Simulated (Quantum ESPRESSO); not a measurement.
# NaI (Fm-3m): what a setting does to the phonons, part 4 of 8

Wanted: convergence of the phonon frequencies of NaI (Fm-3m).

Quantum ESPRESSO 7.5; DFT LDA, scalar-relativistic, plane waves, PseudoDojo norm-conserving pseudopotentials.

So far. Step 18 (Linear response at Γ, cutoff 110 Ry): The highest optical mode without the LO-TO term lies at 130.3 cm⁻¹, -0.3 from the run before. Step 19 (The series together: ecutwfc): The optical modes lie up to 2.4 cm⁻¹ from the reference run of the series, and 0.26 cm⁻¹ in the run next to it. These are the frequencies of ph.x before the sum rule. The relaxed cell has a = 6.262 Å (conventional setting).

## (22) Ground state, k mesh 3×3×3

scf.in reads:

```
 &control
    calculation='scf',
    prefix='x',
    outdir='./tmp',
    pseudo_dir='./pseudo',
    tprnfor=.true.,
    tstress=.true.,
 /
 &system
    ibrav=2,
    celldm(1)=11.83403079,
    nat=2,
    ntyp=2,
    ecutwfc=88.0,
    occupations='fixed',
    nbnd=10,
 /
 &electrons
    conv_thr=1.0d-12,
    mixing_beta=0.7,
    electron_maxstep=100,
 /
ATOMIC_SPECIES
 Na     22.9898  Na.upf
 I     126.9045  I.upf
ATOMIC_POSITIONS crystal
 Na     0.000000000   0.000000000   0.000000000
 I      0.500000000   0.500000000   0.500000000
K_POINTS automatic
 3 3 3 0 0 0
```

Launch:

```console
$ OMP_NUM_THREADS=1 mpirun -n 8 pw.x -nk 4 -in scf.in > scf.out
```

The log of the run:

```text
[banners, grids, parts of the stress and lines that vanish by symmetry left out]
[banner, memory and clock lines left out]
Program PWSCF v.7.5

[...]
kinetic-energy cutoff     =      88.0000  Ry
     charge density cutoff     =     352.0000  Ry
     scf convergence threshold =      1.0E-12
[...]
Exchange-correlation= SLA  PW   NOGX NOGC
                           (   1   4   0   0   0   0   0)
[...]
48 Sym. Ops., with inversion, found
[...]
number of k points=     4
[...]
End of self-consistent calculation
[...]
highest occupied, lowest unoccupied level (ev):     2.4136    6.0004
!    total energy              =    -117.44063642 Ry
[...]
convergence has been achieved in  10 iterations
[...]
atom    1 type  1   force =    -0.00000000    0.00000000   -0.00000000
     atom    2 type  2   force =     0.00000000   -0.00000000    0.00000000
     Total force =     0.000000     Total SCF correction =     0.000000
[...]
total   stress  (Ry/bohr**3)                   (kbar)     P=        5.08
[...]
XML data file, charge density, pseudopotentials, collected wavefunctions
```

It took 3 s on 8 MPI ranks of Intel Xeon at 2.70GHz, shared host; 21 s of CPU time.

## (23) Linear response at Γ, k mesh 3×3×3

It starts from a fresh copy of the ground state of step 22.

ph.in reads:

```
phonons
 &inputph
    prefix='x',
    outdir='./tmp',
    fildyn='s.dyn',
    tr2_ph=1.0d-18,
    epsil=.true.,
 /
0.000000000000 0.000000000000 0.000000000000
```

Launch:

```console
$ OMP_NUM_THREADS=1 mpirun -n 8 ph.x -nk 4 -in ph.in > ph.out
```

The log of the run:

```text
[banners, grids, parts of the stress and lines that vanish by symmetry left out]
[banner, memory and clock lines left out]
Program PHONON v.7.5

[...]
Exchange-correlation= PW
                           (   1   4   0   0   0   0   0)
[...]
kinetic-energy cut-off    =      88.0000  Ry
     charge density cut-off    =     352.0000  Ry
     convergence threshold     =      1.0E-18
[...]
Exchange-correlation= PW
                           (   1   4   0   0   0   0   0)
[...]
q = (   0.0000000   0.0000000   0.0000000 )
     49 Sym.Ops. (with q -> -q+G )
     G cutoff = 1248.6718  (  22956 G-vectors)     FFT grid: ( 50, 50, 50)
     number of k points=     4
[...]
Mode symmetry, O_h (m-3m)  point group:
[...]
Dielectric constant
[...]
End of electric fields calculation
          Dielectric constant in cartesian axis
          (       4.524130820      -0.000000000      -0.000000000 )
[...]
Ey  (       -0.00000        1.16482       -0.00000 )
      Ez  (        0.00000        0.00000        1.16482 )
           atom    2  I     Mean Z*:       -1.69558
      Ex  (       -1.69558       -0.00000        0.00000 )
      Ey  (       -0.00000       -1.69558       -0.00000 )
      Ez  (        0.00000       -0.00000       -1.69558 )
          Effective charges Sum: Mean:       -0.53076
[...]
Effective charges (d Force / dE) in cartesian axis with asr applied:
           atom    1  Na    Mean Z*:        1.43020
[...]
atom    2  I     Mean Z*:       -1.43020
[...]
q = (    0.000000000   0.000000000   0.000000000 )
[...]
freq (    1) =       0.113175 [THz] =       3.775115 [cm-1]
     freq (    2) =       0.113175 [THz] =       3.775115 [cm-1]
     freq (    3) =       0.113175 [THz] =       3.775115 [cm-1]
     freq (    4) =       3.870111 [THz] =     129.093003 [cm-1]
     freq (    5) =       3.870111 [THz] =     129.093003 [cm-1]
     freq (    6) =       3.870111 [THz] =     129.093003 [cm-1]
[...]
Mode symmetry, O_h (m-3m)  point group:
     freq (   1-   3) =          3.8  [cm-1]   --> T_1u G_15  G_4- I
     freq (   4-   6) =        129.1  [cm-1]   --> T_1u G_15  G_4- I
```

Run time: 51 s. Hardware: 8 MPI ranks; 6.8 min of CPU time.

## (24) Self-consistent run for the response, k mesh 4×4×4

Edit scf.in of step 22 so:

```diff
@@ -29,2 +29,2 @@
 K_POINTS automatic
- 3 3 3 0 0 0
+ 4 4 4 0 0 0
```

Launch:

```console
$ OMP_NUM_THREADS=1 mpirun -n 8 pw.x -nk 8 -in scf.in > scf.out
```

The log of the run:

```text
[banners, grids, parts of the stress and lines that vanish by symmetry left out]
[banner, memory and clock lines left out]
Program PWSCF v.7.5

[...]
kinetic-energy cutoff     =      88.0000  Ry
     charge density cutoff     =     352.0000  Ry
     scf convergence threshold =      1.0E-12
[...]
Exchange-correlation= SLA  PW   NOGX NOGC
                           (   1   4   0   0   0   0   0)
[...]
48 Sym. Ops., with inversion, found
[...]
number of k points=     8
[...]
End of self-consistent calculation
[...]
highest occupied, lowest unoccupied level (ev):     2.3836    5.9905
!    total energy              =    -117.44478699 Ry
[...]
convergence has been achieved in  10 iterations
[...]
atom    1 type  1   force =     0.00000000   -0.00000000    0.00000000
     atom    2 type  2   force =     0.00000000    0.00000000   -0.00000000
     Total force =     0.000000     Total SCF correction =     0.000000
[...]
total   stress  (Ry/bohr**3)                   (kbar)     P=        0.92
[...]
XML data file, charge density, pseudopotentials, collected wavefunctions
```

The job ended after 4.3 s (8 MPI ranks; 32 s of CPU time).

## (25) Zone-centre response, k mesh 4×4×4

It starts from a fresh copy of the ground state of step 24.

ph.in is that of step 23.

Launch:

```console
$ OMP_NUM_THREADS=1 mpirun -n 8 ph.x -nk 8 -in ph.in > ph.out
```

The log of the run:

```text
[banners, grids, parts of the stress and lines that vanish by symmetry left out]
[banner, memory and clock lines left out]
Program PHONON v.7.5

[...]
Exchange-correlation= PW
                           (   1   4   0   0   0   0   0)
[...]
kinetic-energy cut-off    =      88.0000  Ry
     charge density cut-off    =     352.0000  Ry
     convergence threshold     =      1.0E-18
[...]
Exchange-correlation= PW
                           (   1   4   0   0   0   0   0)
[...]
q = (   0.0000000   0.0000000   0.0000000 )
     49 Sym.Ops. (with q -> -q+G )
     G cutoff = 1248.6718  (  45911 G-vectors)     FFT grid: ( 50, 50, 50)
     number of k points=     8
[...]
Mode symmetry, O_h (m-3m)  point group:
[...]
Dielectric constant
[...]
End of electric fields calculation
          Dielectric constant in cartesian axis
          (       3.917177229      -0.000000000      -0.000000000 )
[...]
Ey  (        0.00000        1.16648        0.00000 )
      Ez  (       -0.00000        0.00000        1.16648 )
           atom    2  I     Mean Z*:       -1.30582
      Ex  (       -1.30582        0.00000        0.00000 )
      Ey  (        0.00000       -1.30582        0.00000 )
      Ez  (        0.00000       -0.00000       -1.30582 )
          Effective charges Sum: Mean:       -0.13934
[...]
Effective charges (d Force / dE) in cartesian axis with asr applied:
           atom    1  Na    Mean Z*:        1.23615
[...]
atom    2  I     Mean Z*:       -1.23615
[...]
q = (    0.000000000   0.000000000   0.000000000 )
[...]
freq (    1) =       0.102838 [THz] =       3.430302 [cm-1]
     freq (    2) =       0.102838 [THz] =       3.430302 [cm-1]
     freq (    3) =       0.102838 [THz] =       3.430302 [cm-1]
     freq (    4) =       3.905586 [THz] =     130.276328 [cm-1]
     freq (    5) =       3.905586 [THz] =     130.276328 [cm-1]
     freq (    6) =       3.905586 [THz] =     130.276328 [cm-1]
[...]
Mode symmetry, O_h (m-3m)  point group:
     freq (   1-   3) =          3.4  [cm-1]   --> T_1u G_15  G_4- I
     freq (   4-   6) =        130.3  [cm-1]   --> T_1u G_15  G_4- I
```

It took 66 s on 8 MPI ranks; 8.7 min of CPU time.

## (26) Self-consistent run for the response, k mesh 6×6×6

Edit scf.in of step 24 so:

```diff
@@ -29,2 +29,2 @@
 K_POINTS automatic
- 4 4 4 0 0 0
+ 6 6 6 0 0 0
```

Launch:

```console
$ OMP_NUM_THREADS=1 mpirun -n 8 pw.x -nk 8 -in scf.in > scf.out
```

The log of the run:

```text
[banners, grids, parts of the stress and lines that vanish by symmetry left out]
[banner, memory and clock lines left out]
Program PWSCF v.7.5

[...]
kinetic-energy cutoff     =      88.0000  Ry
     charge density cutoff     =     352.0000  Ry
     scf convergence threshold =      1.0E-12
[...]
Exchange-correlation= SLA  PW   NOGX NOGC
                           (   1   4   0   0   0   0   0)
[...]
48 Sym. Ops., with inversion, found
[...]
number of k points=    16
[...]
End of self-consistent calculation
[...]
highest occupied, lowest unoccupied level (ev):     2.3765    5.9882
!    total energy              =    -117.44548173 Ry
[...]
convergence has been achieved in  10 iterations
[...]
atom    1 type  1   force =    -0.00000000   -0.00000000   -0.00000000
     atom    2 type  2   force =     0.00000000    0.00000000    0.00000000
     Total force =     0.000000     Total SCF correction =     0.000000
[...]
total   stress  (Ry/bohr**3)                   (kbar)     P=        0.04
[...]
XML data file, charge density, pseudopotentials, collected wavefunctions
```

The job ended after 6.3 s (8 MPI ranks).

## (27) Linear response at Γ, k mesh 6×6×6

It starts from a fresh copy of the ground state of step 26.

ph.in is that of step 25.

Launch:

```console
$ OMP_NUM_THREADS=1 mpirun -n 8 ph.x -nk 8 -in ph.in > ph.out
```

The log of the run:

```text
[banners, grids, parts of the stress and lines that vanish by symmetry left out]
[banner, memory and clock lines left out]
Program PHONON v.7.5

[...]
Exchange-correlation= PW
                           (   1   4   0   0   0   0   0)
[...]
kinetic-energy cut-off    =      88.0000  Ry
     charge density cut-off    =     352.0000  Ry
     convergence threshold     =      1.0E-18
[...]
Exchange-correlation= PW
                           (   1   4   0   0   0   0   0)
[...]
q = (   0.0000000   0.0000000   0.0000000 )
     49 Sym.Ops. (with q -> -q+G )
     G cutoff = 1248.6718  (  45911 G-vectors)     FFT grid: ( 50, 50, 50)
     number of k points=    16
[...]
Mode symmetry, O_h (m-3m)  point group:
[...]
Dielectric constant
[...]
End of electric fields calculation
          Dielectric constant in cartesian axis
          (       3.670949807       0.000000000       0.000000000 )
[...]
Ey  (       -0.00000        1.16720        0.00000 )
      Ez  (       -0.00000        0.00000        1.16720 )
           atom    2  I     Mean Z*:       -1.17928
      Ex  (       -1.17928       -0.00000       -0.00000 )
      Ey  (       -0.00000       -1.17928        0.00000 )
      Ez  (       -0.00000        0.00000       -1.17928 )
          Effective charges Sum: Mean:       -0.01208
[...]
Effective charges (d Force / dE) in cartesian axis with asr applied:
           atom    1  Na    Mean Z*:        1.17324
[...]
atom    2  I     Mean Z*:       -1.17324
[...]
q = (    0.000000000   0.000000000   0.000000000 )
[...]
freq (    1) =       0.109732 [THz] =       3.660277 [cm-1]
     freq (    2) =       0.109732 [THz] =       3.660277 [cm-1]
     freq (    3) =       0.109732 [THz] =       3.660277 [cm-1]
     freq (    4) =       3.915253 [THz] =     130.598780 [cm-1]
     freq (    5) =       3.915253 [THz] =     130.598780 [cm-1]
     freq (    6) =       3.915253 [THz] =     130.598780 [cm-1]
[...]
Mode symmetry, O_h (m-3m)  point group:
     freq (   1-   3) =          3.7  [cm-1]   --> T_1u G_15  G_4- I
     freq (   4-   6) =        130.6  [cm-1]   --> T_1u G_15  G_4- I
```

Run time: 86 s. Hardware: 8 MPI ranks.

## (28) Zone-centre response, k mesh 8×8×8

It starts from a fresh copy of the ground state of step 4.

ph.in is that of step 27.

The log of the run:

```text
[banners, grids, parts of the stress and lines that vanish by symmetry left out]
[banner, memory and clock lines left out]
Program PHONON v.7.5

[...]
Exchange-correlation= PW
                           (   1   4   0   0   0   0   0)
[...]
kinetic-energy cut-off    =      88.0000  Ry
     charge density cut-off    =     352.0000  Ry
     convergence threshold     =      1.0E-18
[...]
Exchange-correlation= PW
                           (   1   4   0   0   0   0   0)
[...]
q = (   0.0000000   0.0000000   0.0000000 )
     49 Sym.Ops. (with q -> -q+G )
     G cutoff = 1248.6718  (  45911 G-vectors)     FFT grid: ( 50, 50, 50)
     number of k points=    29
[...]
Mode symmetry, O_h (m-3m)  point group:
[...]
Dielectric constant
[...]
End of electric fields calculation
          Dielectric constant in cartesian axis
          (       3.642597529       0.000000000       0.000000000 )
[...]
Ey  (        0.00000        1.16728        0.00000 )
      Ez  (        0.00000        0.00000        1.16728 )
           atom    2  I     Mean Z*:       -1.16930
      Ex  (       -1.16930        0.00000        0.00000 )
      Ey  (       -0.00000       -1.16930       -0.00000 )
      Ez  (        0.00000       -0.00000       -1.16930 )
          Effective charges Sum: Mean:       -0.00202
[...]
Effective charges (d Force / dE) in cartesian axis with asr applied:
           atom    1  Na    Mean Z*:        1.16829
[...]
atom    2  I     Mean Z*:       -1.16829
[...]
q = (    0.000000000   0.000000000   0.000000000 )
[...]
freq (    1) =       0.109629 [THz] =       3.656818 [cm-1]
     freq (    2) =       0.109629 [THz] =       3.656818 [cm-1]
     freq (    3) =       0.109629 [THz] =       3.656818 [cm-1]
     freq (    4) =       3.915647 [THz] =     130.611922 [cm-1]
     freq (    5) =       3.915647 [THz] =     130.611922 [cm-1]
     freq (    6) =       3.915647 [THz] =     130.611922 [cm-1]
[...]
Mode symmetry, O_h (m-3m)  point group:
     freq (   1-   3) =          3.7  [cm-1]   --> T_1u G_15  G_4- I
     freq (   4-   6) =        130.6  [cm-1]   --> T_1u G_15  G_4- I
```

Wall time 2.6 min (8 MPI ranks).

The highest optical mode without the LO-TO term lies at 130.6 cm⁻¹, +0.0 from the run before.

## (29) Self-consistent run for the response, k mesh 12×12×12

Edit scf.in of step 26 so:

```diff
@@ -29,2 +29,2 @@
 K_POINTS automatic
- 6 6 6 0 0 0
+ 12 12 12 0 0 0
```

Launch:

```console
$ OMP_NUM_THREADS=1 mpirun -n 8 pw.x -nk 8 -in scf.in > scf.out
```

The log of the run:

```text
[banners, grids, parts of the stress and lines that vanish by symmetry left out]
[banner, memory and clock lines left out]
Program PWSCF v.7.5

[...]
kinetic-energy cutoff     =      88.0000  Ry
     charge density cutoff     =     352.0000  Ry
     scf convergence threshold =      1.0E-12
[...]
Exchange-correlation= SLA  PW   NOGX NOGC
                           (   1   4   0   0   0   0   0)
[...]
48 Sym. Ops., with inversion, found
[...]
number of k points=    72
[...]
End of self-consistent calculation
[...]
highest occupied, lowest unoccupied level (ev):     2.3761    5.9881
!    total energy              =    -117.44550400 Ry
[...]
convergence has been achieved in  10 iterations
[...]
atom    1 type  1   force =     0.00000000    0.00000000    0.00000000
     atom    2 type  2   force =     0.00000000    0.00000000    0.00000000
     Total force =     0.000000     Total SCF correction =     0.000000
[...]
total   stress  (Ry/bohr**3)                   (kbar)     P=        0.01
[...]
XML data file, charge density, pseudopotentials, collected wavefunctions
```

Wall time 19 s (8 MPI ranks).

## (30) Zone-centre response, k mesh 12×12×12

It starts from a fresh copy of the ground state of step 29.

ph.in is that of step 28.

Launch:

```console
$ OMP_NUM_THREADS=1 mpirun -n 8 ph.x -nk 8 -in ph.in > ph.out
```

The log of the run:

```text
[banners, grids, parts of the stress and lines that vanish by symmetry left out]
[banner, memory and clock lines left out]
Program PHONON v.7.5

[...]
Exchange-correlation= PW
                           (   1   4   0   0   0   0   0)
[...]
kinetic-energy cut-off    =      88.0000  Ry
     charge density cut-off    =     352.0000  Ry
     convergence threshold     =      1.0E-18
[...]
Exchange-correlation= PW
                           (   1   4   0   0   0   0   0)
[...]
q = (   0.0000000   0.0000000   0.0000000 )
     49 Sym.Ops. (with q -> -q+G )
     G cutoff = 1248.6718  (  45911 G-vectors)     FFT grid: ( 50, 50, 50)
     number of k points=    72
[...]
Mode symmetry, O_h (m-3m)  point group:
[...]
Dielectric constant
[...]
End of electric fields calculation
          Dielectric constant in cartesian axis
          (       3.636546061      -0.000000000      -0.000000000 )
[...]
Ey  (        0.00000        1.16730       -0.00000 )
      Ez  (        0.00000       -0.00000        1.16730 )
           atom    2  I     Mean Z*:       -1.16772
      Ex  (       -1.16772       -0.00000        0.00000 )
      Ey  (       -0.00000       -1.16772       -0.00000 )
      Ez  (        0.00000       -0.00000       -1.16772 )
          Effective charges Sum: Mean:       -0.00042
[...]
Effective charges (d Force / dE) in cartesian axis with asr applied:
           atom    1  Na    Mean Z*:        1.16751
[...]
atom    2  I     Mean Z*:       -1.16751
[...]
q = (    0.000000000   0.000000000   0.000000000 )
[...]
freq (    1) =       0.107735 [THz] =       3.593657 [cm-1]
     freq (    2) =       0.107735 [THz] =       3.593657 [cm-1]
     freq (    3) =       0.107735 [THz] =       3.593657 [cm-1]
     freq (    4) =       3.915391 [THz] =     130.603380 [cm-1]
     freq (    5) =       3.915391 [THz] =     130.603380 [cm-1]
     freq (    6) =       3.915391 [THz] =     130.603380 [cm-1]
[...]
Mode symmetry, O_h (m-3m)  point group:
     freq (   1-   3) =          3.6  [cm-1]   --> T_1u G_15  G_4- I
     freq (   4-   6) =        130.6  [cm-1]   --> T_1u G_15  G_4- I
```

Run time: 5.8 min. Hardware: 8 MPI ranks.

The highest optical mode without the LO-TO term lies at 130.6 cm⁻¹, -0.0 from the run before.

## (31) The series together: k divisions

No sum rule. Series, by row:

```tsv
k divisions (longest)	mode 1 (cm⁻¹)	mode 2 (cm⁻¹)	mode 3 (cm⁻¹)	mode 4 (cm⁻¹)	mode 5 (cm⁻¹)	mode 6 (cm⁻¹)	mean ε∞	pressure (GPa)	CPU time (s)
2	3.51	3.51	3.51	121.8	121.8	121.8	7.09	3.13	408.6
3	3.78	3.78	3.78	129.1	129.1	129.1	4.524	0.51	426.5
4	3.43	3.43	3.43	130.3	130.3	130.3	3.917	0.09	551.1
6	3.66	3.66	3.66	130.6	130.6	130.6	3.671	0	729.1
8	3.66	3.66	3.66	130.6	130.6	130.6	3.643	0	1297
12	3.59	3.59	3.59	130.6	130.6	130.6	3.636	0	2918
```

Shifts of the modes along the series. The frequency less that of the tightest run, optical mode 1 by k divisions:

```tsv
k divisions	frequency less that of the tightest run, optical mode 1 (cm⁻¹)
2.00	-8.84
3.00	-1.51
4.00	-0.32
6.00	0
8.00	0.01
12.00	0
```

The optical modes lie up to 8.8 cm⁻¹ from the reference run of the series, and 0.01 cm⁻¹ in the run next to it. These are the frequencies of ph.x before the sum rule.

## (32) Ground state, ecutrho 352 Ry

Edit scf.in of step 29 so:

```diff
@@ -29,2 +29,2 @@
 K_POINTS automatic
- 12 12 12 0 0 0
+ 8 8 8 0 0 0
```

Launch:

```console
$ OMP_NUM_THREADS=1 mpirun -n 8 pw.x -nk 8 -in scf.in > scf.out
```

The log of the run:

```text
[banners, grids, parts of the stress and lines that vanish by symmetry left out]
[banner, memory and clock lines left out]
Program PWSCF v.7.5

[...]
kinetic-energy cutoff     =      88.0000  Ry
     charge density cutoff     =     352.0000  Ry
     scf convergence threshold =      1.0E-12
[...]
Exchange-correlation= SLA  PW   NOGX NOGC
                           (   1   4   0   0   0   0   0)
[...]
48 Sym. Ops., with inversion, found
[...]
number of k points=    29
[...]
End of self-consistent calculation
[...]
highest occupied, lowest unoccupied level (ev):     2.3761    5.9881
!    total energy              =    -117.44550307 Ry
[...]
convergence has been achieved in  10 iterations
[...]
atom    1 type  1   force =     0.00000000    0.00000000    0.00000000
     atom    2 type  2   force =     0.00000000    0.00000000    0.00000000
     Total force =     0.000000     Total SCF correction =     0.000000
[...]
total   stress  (Ry/bohr**3)                   (kbar)     P=        0.01
[...]
XML data file, charge density, pseudopotentials, collected wavefunctions
```

Wall time 11 s (8 MPI ranks).

(Part 4 of 8 ends here.)

[Host names and launcher messages were left out of these logs when they were recorded.]

[Logs are printed without paths, hosts, clocks, repeated set-up lines and the standing remarks that a program may print on its own settings, such as how far it seeks lower states.]

[Hosts, paths, dates, database ids (printed as entryN), source tags and the programs' standing remarks are cut or masked in the printed files.]
